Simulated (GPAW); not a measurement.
# Near-edge structure at the Se K edge of TaSe2 (R3m)

Aim: the near-edge shape at the Se K edge of TaSe2 (R3m), and what the core hole does to it.

Program: GPAW 26.7.0. Level of theory: X-ray absorption from dipole matrix elements to empty bands, plane-wave PAW LDA, without spin-orbit coupling. Results are calculated unless marked as measured.

## Step 1: Starting point

It takes space group R3m (No. 160, trigonal). Conventional cell: a = 3.472 Å, b = 3.472 Å, c = 20.218 Å, α = 90.00°, β = 90.00°, γ = 120.00°. Ta has 6 Se at 2.60 to 2.61 Å nearest. Nearest to Se lie 3 Ta at 2.61 Å. Nearest to Se lie 3 Ta at 2.60 Å. Farther neighbours and most contacts between anions are not listed.

Structure file:

```cif
data_structure
_symmetry_space_group_name_H-M 'P 1'
_symmetry_Int_Tables_number 1
_cell_length_a 7.0310
_cell_length_b 7.0310
_cell_length_c 7.0310
_cell_angle_alpha 28.587
_cell_angle_beta 28.587
_cell_angle_gamma 28.587
_cell_volume 70.35
loop_
_atom_site_label
_atom_site_type_symbol
_atom_site_fract_x
_atom_site_fract_y
_atom_site_fract_z
_atom_site_occupancy
Ta1 Ta 0.99994 0.99994 0.99994 1
Se2 Se 0.58417 0.58417 0.58417 1
Se3 Se 0.74889 0.74889 0.74889 1
```

## Step 2: Ground state of the crystal

A plain self-consistent run shows whether there is a gap, which decides the set-up of the core-hole run.

Input file scf.py:

```python
import numpy as np
from ase import Atoms
from ase.parallel import parprint, paropen
from gpaw import GPAW, PW, FermiDirac, Mixer, MixerDif, setup_paths
from gpaw.test import gen
setup_paths.insert(0, '.')
gen('Se', name='nch1s', xcname='LDA', corehole=(1, 0, 0), write_xml=True)
from gpaw.mpi import world
world.barrier()

atoms = Atoms('TaSe2',
    cell=[[1.73590406, 1.00222468, 6.73926787],
     [-1.73590406, 1.00222468, 6.73926787],
     [0, -2.00444936, 6.73926787]],
    scaled_positions=[[0.99993793, 0.99993793, 0.99993793],
     [0.58417106, 0.58417106, 0.58417106],
     [0.74889101, 0.74889101, 0.74889101]],
    pbc=True)
atoms.calc = calc = GPAW(legacy_gpaw=True, mode=PW(430), xc='LDA', setups={1: 'nch1s'},
    kpts={'size': (8, 8, 8), 'gamma': True}, occupations=FermiDirac(0.05),
    charge=0, mixer=Mixer(0.1, 5, 50), maxiter=150,
    convergence={'density': 0.0001}, txt='scf.txt')
energy = atoms.get_potential_energy() + calc.get_reference_energy()
ef = calc.get_fermi_level()
out = dict(energy=energy, fermi=ef, forces=atoms.get_forces().tolist())
parprint(f'all-electron energy {energy:.4f} eV, Fermi level {ef:.4f} eV')
ev = np.array([[calc.get_eigenvalues(k, s) for k in range(len(calc.get_ibz_k_points()))] for s in range(calc.get_number_of_spins())])
out['homo'], out['lumo'], out['counts'] = ev[ev < ef].max(), ev[ev > ef].min(), sorted(set((ev < ef).sum((0, 2)).tolist()))
out['filled'] = (ev[:, 0] < ef).sum(1).tolist()
import json
with paropen('out.json', 'w') as f:
    json.dump(out, f)
```

Command:

```
$ OMP_NUM_THREADS=1 mpirun -n 4 gpaw python scf.py
```

Numbers of over 12 decimals in the logs are rounded to 6 here.

Log:

```text
Input parameters:
  convergence: {density: 0.0001}
  kpts: {gamma: True,
         size: (8, 8, 8)}
  maxiter: 150
  mixer: {backend: pulay,
          beta: 0.1,
          method: separate,
          nmaxold: 5,
          weight: 50}
  mode: {ecut: 430.0,
         name: pw}
  occupations: {fixmagmom: False,
                name: fermi-dirac,
                width: 0.05}
  setups: {1: nch1s}

Initialize ...

[... PAW data sets ...]

Reference energy: -555956.666857  # eV

Spin-paired calculation

[... convergence settings ...]
Symmetries present (total): 2
  [... symmetry matrices ...]

512 k-points: 8 x 8 x 8 Monkhorst-Pack grid + [1/16,1/16,1/16]
150 k-points in the irreducible part of the Brillouin zone
       k-points in crystal coordinates                weights
   0:     0.00000000    0.00000000    0.00000000          1/512
   1:     0.00000000    0.00000000    0.12500000          2/512
   2:     0.00000000    0.00000000    0.25000000          2/512
   3:     0.00000000    0.00000000    0.37500000          2/512
   4:     0.00000000    0.00000000    0.50000000          1/512
   5:     0.12500000   -0.12500000    0.00000000          2/512
   6:     0.12500000   -0.12500000    0.12500000          4/512
   7:     0.12500000   -0.12500000    0.25000000          4/512
   8:     0.12500000   -0.12500000    0.37500000          4/512
   9:     0.12500000   -0.12500000    0.50000000          2/512
          ...
 149:     0.50000000    0.50000000    0.50000000          1/512

Wave functions: Plane wave expansion
  Cutoff energy: 430.000 eV
  Number of coefficients (min, max): 1407, 1437
  Pulay-stress correction: 0.000000 eV/Ang^3 (de/decut=0.000000)
  Using FFTW library
  Wavefunction extrapolation:
    Improved wavefunction reuse through dual PAW basis

Occupation numbers: Fermi-Dirac:
  width: 0.0500  # eV

Eigensolver
   Davidson(niter=2)

Densities:
  Coarse grid: 35*35*35 grid
  Fine grid: 70*70*70 grid
  Total Charge: 0.000000

Density mixing:
  Method: separate
  Backend: pulay
  Linear mixing parameter: 0.1
  old densities: 5
  Width of damping distribution: 1.1
  Damping of long wavelength oscillations: 50

[... Hamiltonian set-up ...]
Number of atoms: 3
Number of atomic orbitals: 21
Number of bands in calculation: 19
Number of valence electrons: 25
Bands to converge: occupied

... initialized

Initializing position-dependent things.

Density initialized from atomic densities
Creating initial wave functions:
  19 bands from LCAO basis set

       Ta

       Se

       Se

Atomic positions and initial magnetic moments

Positions:
   0 Ta     0.000000   -0.000000   20.216549    ( 0.0000,  0.0000,  0.0000)
   1 Se    -0.000000    0.000000   11.810656    ( 0.0000,  0.0000,  0.0000)
   2 Se     0.000000    0.000000   15.140931    ( 0.0000,  0.0000,  0.0000)

Unit cell:
           periodic     x           y           z      points  spacing
  1. axis:    yes    1.735904    1.002225    6.739268    35     0.0850
  2. axis:    yes   -1.735904    1.002225    6.739268    35     0.0850
  3. axis:    yes    0.000000   -2.004449    6.739268    35     0.0850

  Lengths:   7.031042   7.031042   7.031042
  Angles:   28.587280  28.587280  28.587280

Effective grid spacing dv^(1/3) = 0.1179

iter:   1   -21.976123
iter:   2   -21.865767   -1.49  -1.23
iter:   3   -21.697465   -1.74  -1.29
iter:   4   -21.663810   -2.32  -1.48
iter:   5   -21.696295   -2.12  -1.68
iter:   6   -21.659131   -2.62  -1.90
iter:   7   -21.658234   -3.63  -2.56
iter:   8   -21.658990c  -3.70  -2.81
iter:   9   -21.658450c  -4.65  -2.57
iter:  10   -21.658090c  -4.49  -2.83
iter:  11   -21.658066c  -5.31  -3.38
iter:  12   -21.658062c  -6.26  -3.46
iter:  13   -21.658057c  -6.26  -3.55
iter:  14   -21.658055c  -6.32  -3.68
iter:  15   -21.658055c  -7.18  -4.00
iter:  16   -21.658056c  -7.37  -4.15c
iter:  17   -21.658056c  -7.77c -4.68c

Converged after 17 iterations.

Dipole moment: (0.000000, 0.000000, 18.945184) |e|*Ang

Energy contributions relative to reference atoms: (reference = -555956.666857)

Kinetic:        +16.590882
Potential:      -18.338001
External:        +0.000000
XC:             -19.543181
Entropy (-ST):   -0.024702
Local:           -0.355405
SIC:             +0.000000
--------------------------
Free energy:    -21.670407
Extrapolated:   -21.658056

Showing only first 2 kpts
 Kpt  Band  Eigenvalues  Occupancy
  0    10      5.22339    2.00000
  0    11      5.70426    1.99968
  0    12      6.52044    0.00103
  0    13      9.26044    0.00000

  1    10      4.88937    2.00000
  1    11      5.77265    1.99876
  1    12      6.49549    0.00170
  1    13      8.77233    0.00000

Fermi level: 6.14194

No gap
No difference between direct/indirect transitions

Forces in eV/Ang:
  0 Ta    0.00000    0.00000   -0.00422
  1 Se    0.00000   -0.00000    0.37672
  2 Se    0.00000   -0.00000   -0.37263
Scalar-relativistic atomic LDA calculation for Se (Selenium, Z=34)
Core hole in 1s state (1s occupation: 2.0)
600 radial gridpoints.
|------------------------------------------------|
|------------------------------------------------|
[... the atom generator's iteration count ...]

Energy contributions:
-------------------------
Kinetic:    +2473.673807
XC:           -84.568572
Potential:  -4815.191637
-------------------------
Total:      -2426.086403

state      eigenvalue         ekin         rmax
-----------------------------------------------
1s^2.0 :  -458.454063   585.610500        0.029
2s^2.0 :   -58.944272   113.958427        0.165
2p^6.0 :   -51.926385   111.024402        0.132
3s^2.0 :    -7.811225    26.858720        0.503
3p^6.0 :    -5.612216    24.321149        0.500
3d^10.0:    -1.962010    19.216000        0.451
4s^2.0 :    -0.642093     3.714776        1.502
4p^4.0 :    -0.244602     2.288913        1.798
-----------------------------------------------
(units: Bohr and Hartree)

Generating PAW setup
Kinetic energy of the core from tauc = 2487.595922
Cutoffs:
rc(s)=1.600
rc(p)=1.900
rc(d)=1.600
rc(vbar)=1.440
rc(comp)=1.600
rc(nct)=1.900

Kinetic energy of the core states: 2457.088603
Charge: 0.0
Core electrons: 28.0
Valence electrons: 6.0
Pseudo-core charge: 1.089569
Shape function alpha=3.906
Pseudo-electron charge 7.390631
state    eigenvalue         norm
--------------------------------
4s(2) :    -0.642093     1.095786
*s    :     0.357907
4p(4) :    -0.244602     1.027373
*p    :     0.755398
*d    :     0.000000
--------------------------------

Diagonalizing with gridspacing h=0.050

state   all-electron     PAW
-------------------------------
4s:      -0.642093    -0.642657
4p:      -0.244602    -0.244988
*d:                    0.040490
*f:                    0.073581
-------------------------------
all-electron energy -555978.3249 eV, Fermi level 6.1419 eV
```

Wall time 66 s (4 MPI ranks of Arm Neoverse V2, shared host); peak memory 0.25 GiB.

The mesh shows no gap, so the system is treated as a metal and the core electron is put at the Fermi level (neutral cell).

## Step 3: Spectrum without a core hole, Se atom 2

This cheap baseline ignores the attraction of the hole: it shows the absorber's empty states as they are in the ground state. The data set with a hole of occupation 0 only carries the core orbital.

The absorber has 3 Ta at 2.61 Å (pyramidal, site symmetry 3m).

Input file xas.py:

```python
import numpy as np
from ase import Atoms
from ase.parallel import parprint, paropen
from gpaw import GPAW, PW, FermiDirac, Mixer, MixerDif, setup_paths
from gpaw.test import gen
setup_paths.insert(0, '.')
gen('Se', name='nch1s', xcname='LDA', corehole=(1, 0, 0), write_xml=True)
from gpaw.mpi import world
world.barrier()

atoms = Atoms('TaSe2',
    cell=[[1.73590406, 1.00222468, 6.73926787],
     [-1.73590406, 1.00222468, 6.73926787],
     [0, -2.00444936, 6.73926787]],
    scaled_positions=[[0.99993793, 0.99993793, 0.99993793],
     [0.58417106, 0.58417106, 0.58417106],
     [0.74889101, 0.74889101, 0.74889101]],
    pbc=True)
atoms.calc = calc = GPAW(legacy_gpaw=True, mode=PW(430), xc='LDA', setups={1: 'nch1s'},
    kpts={'size': (11, 11, 11), 'gamma': True}, occupations=FermiDirac(0.1),
    charge=0, mixer=Mixer(0.1, 5, 50), maxiter=150,
    convergence={'density': 0.0001}, txt='scf.txt')
energy = atoms.get_potential_energy() + calc.get_reference_energy()
ef = calc.get_fermi_level()
out = dict(energy=energy, fermi=ef, forces=atoms.get_forces().tolist())
parprint(f'all-electron energy {energy:.4f} eV, Fermi level {ef:.4f} eV')
ev = np.array([[calc.get_eigenvalues(k, s) for k in range(len(calc.get_ibz_k_points()))] for s in range(calc.get_number_of_spins())])
out['homo'], out['lumo'], out['counts'] = ev[ev < ef].max(), ev[ev > ef].min(), sorted(set((ev < ef).sum((0, 2)).tolist()))
out['filled'] = (ev[:, 0] < ef).sum(1).tolist()

from ase.units import Ha
from gpaw.xas import dipole_matrix_elements
nb = int(calc.get_number_of_electrons() / 2) + 50
top, nb = nb, nb + 8 + nb // 12
nscf = calc.fixed_density(kpts={'size': (9, 9, 9), 'gamma': True}, nbands=nb,
    convergence={'bands': top, 'eigenstates': 1e-5}, maxiter=60, txt='nscf.txt')
cell = atoms.cell.array
ops = [cell.T @ U.T @ np.linalg.inv(cell.T) for U in nscf.wfs.kd.symmetry.op_scc]
E = np.arange(-25, 34, 0.1)
fwhm = np.interp(E, [4, 25], [2.33, 3.5])
Y, X, zero, highest = 0, 0, 1e9, 1e9
for spin in range(nscf.get_number_of_spins()):
    wfs = nscf.wfs
    A = dipole_matrix_elements(wfs.setups[1])
    eps = np.zeros((wfs.kd.nibzkpts, nb))
    d = np.zeros((3, A.shape[1], wfs.kd.nibzkpts, nb), complex)
    for kpt in wfs.kpt_u:
        if kpt.s == spin and 1 in kpt.P_ani:
            eps[kpt.k] = kpt.eps_n * Ha
            d[:, :, kpt.k] = (kpt.weight * wfs.nspins / 2) ** 0.5 * np.inner(A, kpt.P_ani[1])
    world.sum(eps)
    world.sum(d)
    T = np.einsum('amkn,bmkn->abkn', d, d.conj()).real
    T = sum(np.einsum('ai,ijkn,bj->abkn', R, T, R) for R in ops) / len(ops)
    empty = eps > ef
    zero, highest = min(zero, eps[empty].min()), min(highest, eps[:, top - 1].min())
    lines = [(eps, T, empty)] if spin == 0 else lines + [(eps, T, empty)]
for eps, T, empty in lines:
    f = np.einsum('aakn->akn', T).reshape(3, -1)
    x = eps.ravel() - zero
    w = np.interp(x, E, fwhm) / 2.35482
    g = np.exp(-0.5 * ((E[:, None] - x) / w) ** 2) / (w * (2 * np.pi) ** 0.5)
    Y = Y + (f * empty.ravel()) @ g.T
    X = X + (f * ~empty.ravel()) @ g.T
out.update(E=E.round(2).tolist(), xas=Y.tolist(), xes=X.tolist(), zero=zero, valid=highest - zero, nk=len(eps), nb=nb)
for i in range(0, len(E), 10):
    parprint(f'{E[i]:7.2f}', *(f'{v:10.3e}' for v in Y[:, i]))
import json
with paropen('out.json', 'w') as f:
    json.dump(out, f)
```

Command:

```
$ OMP_NUM_THREADS=1 mpirun -n 4 gpaw python xas.py
```

Log:

```text
Input parameters:
  convergence: {density: 0.0001}
  kpts: {gamma: True,
         size: (11, 11, 11)}
  maxiter: 150
  mixer: {backend: pulay,
          beta: 0.1,
          method: separate,
          nmaxold: 5,
          weight: 50}
  mode: {ecut: 430.0,
         name: pw}
  occupations: {fixmagmom: False,
                name: fermi-dirac,
                width: 0.1}
  setups: {1: nch1s}

Initialize ...

[...]
*p    :     0.755398
*d    :     0.000000
--------------------------------

Diagonalizing with gridspacing h=0.050

state   all-electron     PAW
-------------------------------
4s:      -0.642093    -0.642657
4p:      -0.244602    -0.244988
*d:                    0.040490
*f:                    0.073581
-------------------------------
all-electron energy -555978.3356 eV, Fermi level 6.1515 eV
[...]
32.00  8.048e-08  8.048e-08  9.504e-08
  33.00  8.491e-08  8.491e-08  9.658e-08
[key lines of the parts left out:]
Converged after 18 iterations.
Dipole moment: (0.000000, 0.000000, 18.944696) |e|*Ang
Free energy:    -21.705410
Fermi level: 6.15148
```

Elapsed: 5.6 min, on 4 MPI ranks; peak memory 0.56 GiB.

The Se K spectrum, Se atom 2, no core hole (energy from the lowest empty level; intensity scaled to a mean of 1 over the first 20 eV; polarised curves are means over the symmetry-equivalent atoms):

```
E (eV)  isotropic  ε ⊥ c  ε ∥ c
  -2.0       0.01   0.01   0.01
  -1.5       0.04   0.04   0.04
  -1.0       0.08   0.08   0.09
  -0.5       0.14   0.13   0.15
   0.0       0.19   0.18   0.21
   0.5       0.24   0.24   0.24
   1.0       0.31   0.34   0.26
   1.5       0.48   0.57   0.32
   2.0       0.78   0.94   0.46
   2.5       1.15   1.38   0.69
   3.0       1.48   1.74   0.95
   3.5       1.65   1.89   1.16
   4.0       1.65   1.83   1.28
   4.5       1.50   1.61   1.29
   5.0       1.28   1.31   1.21
   5.5       1.05   1.02   1.11
   6.0       0.87   0.80   1.03
   6.5       0.78   0.68   1.00
   7.0       0.77   0.64   1.02
   7.5       0.81   0.67   1.09
   8.0       0.88   0.73   1.19
   8.5       0.96   0.81   1.27
   9.0       1.04   0.90   1.31
   9.5       1.09   0.99   1.30
  10.0       1.13   1.08   1.23
  10.5       1.17   1.17   1.17
  11.0       1.21   1.25   1.13
  11.5       1.26   1.31   1.15
  12.0       1.31   1.36   1.21
  12.5       1.34   1.38   1.27
  13.0       1.33   1.35   1.30
  13.5       1.28   1.29   1.26
  14.0       1.19   1.19   1.17
  14.5       1.07   1.09   1.04
  15.0       0.97   0.99   0.92
  15.5       0.88   0.91   0.82
  16.0       0.82   0.86   0.75
  16.5       0.79   0.83   0.71
  17.0       0.78   0.82   0.70
  17.5       0.79   0.83   0.70
  18.0       0.80   0.84   0.72
  18.5       0.80   0.84   0.73
  19.0       0.80   0.83   0.75
  19.5       0.80   0.82   0.76
  20.0       0.79   0.80   0.77
  20.5       0.78   0.78   0.77
  21.0       0.78   0.77   0.79
  21.5       0.78   0.77   0.80
  22.0       0.79   0.78   0.82
  22.5       0.80   0.78   0.85
  23.0       0.82   0.79   0.87
  23.5       0.83   0.80   0.89
  24.0       0.85   0.82   0.91
  24.5       0.87   0.84   0.92
  25.0       0.88   0.87   0.92
  25.5       0.90   0.89   0.92
  26.0       0.90   0.90   0.91
  26.5       0.90   0.91   0.90
  27.0       0.90   0.91   0.89
  27.5       0.90   0.91   0.87
  28.0       0.89   0.91   0.86
  28.5       0.89   0.91   0.85
  29.0       0.88   0.90   0.85
  29.5       0.87   0.88   0.85
  30.0       0.86   0.85   0.87
  30.5       0.85   0.83   0.88
  31.0       0.84   0.80   0.90
  31.5       0.84   0.79   0.92
  32.0       0.84   0.80   0.94
```

Main maxima below 30 eV (height): 3.8 eV (1.67), 12.6 eV (1.34) and 26.2 eV (0.91). A K edge sees empty p states; the first features are Se p mixed into the empty d states of the Ta neighbours, and the broad ones above probably into the cations' higher empty bands.

The same matrix elements for filled bands give the Se K emission of Se atom 2 (ground-state approximation; energy from the lowest empty level, largest value 1):

```
E (eV)  emission
-24.00      0.00
-23.25      0.00
-22.50      0.00
-21.75      0.00
-21.00      0.00
-20.25      0.00
-19.50      0.00
-18.75      0.00
-18.00      0.00
-17.25      0.00
-16.50      0.00
-15.75      0.00
-15.00      0.00
-14.25      0.00
-13.50      0.01
-12.75      0.01
-12.00      0.01
-11.25      0.00
-10.50      0.00
 -9.75      0.00
 -9.00      0.00
 -8.25      0.00
 -7.50      0.01
 -6.75      0.05
 -6.00      0.17
 -5.25      0.37
 -4.50      0.59
 -3.75      0.76
 -3.00      0.89
 -2.25      0.99
 -1.50      0.95
 -0.75      0.70
  0.00      0.36
  0.75      0.13
  1.50      0.03
  2.25      0.00
  3.00      0.00
```

Emission maxima: -2.0 eV (1.00).

(Part 1 of 4 ends here.)

[Banner, clock and machine lines of the logs are left out without a mark of their own.]

[Logs are printed without paths, hosts, clocks, repeated set-up lines and the standing remarks that a program may print on its own settings, such as how far it seeks lower states.]

[Hosts, paths, dates, database ids (printed as entryN), source tags and the programs' standing remarks are cut or masked in the printed files.]

[Lists of maxima count a maximum above −3 eV only where it reaches 4 % of the highest in the window and stands out from its surroundings by 2 % of it (1.5 % where it reaches 55 %); shoulders and weaker maxima are passed over, and of the rest the first, up to two pre-edge ones and the few strongest are named.]
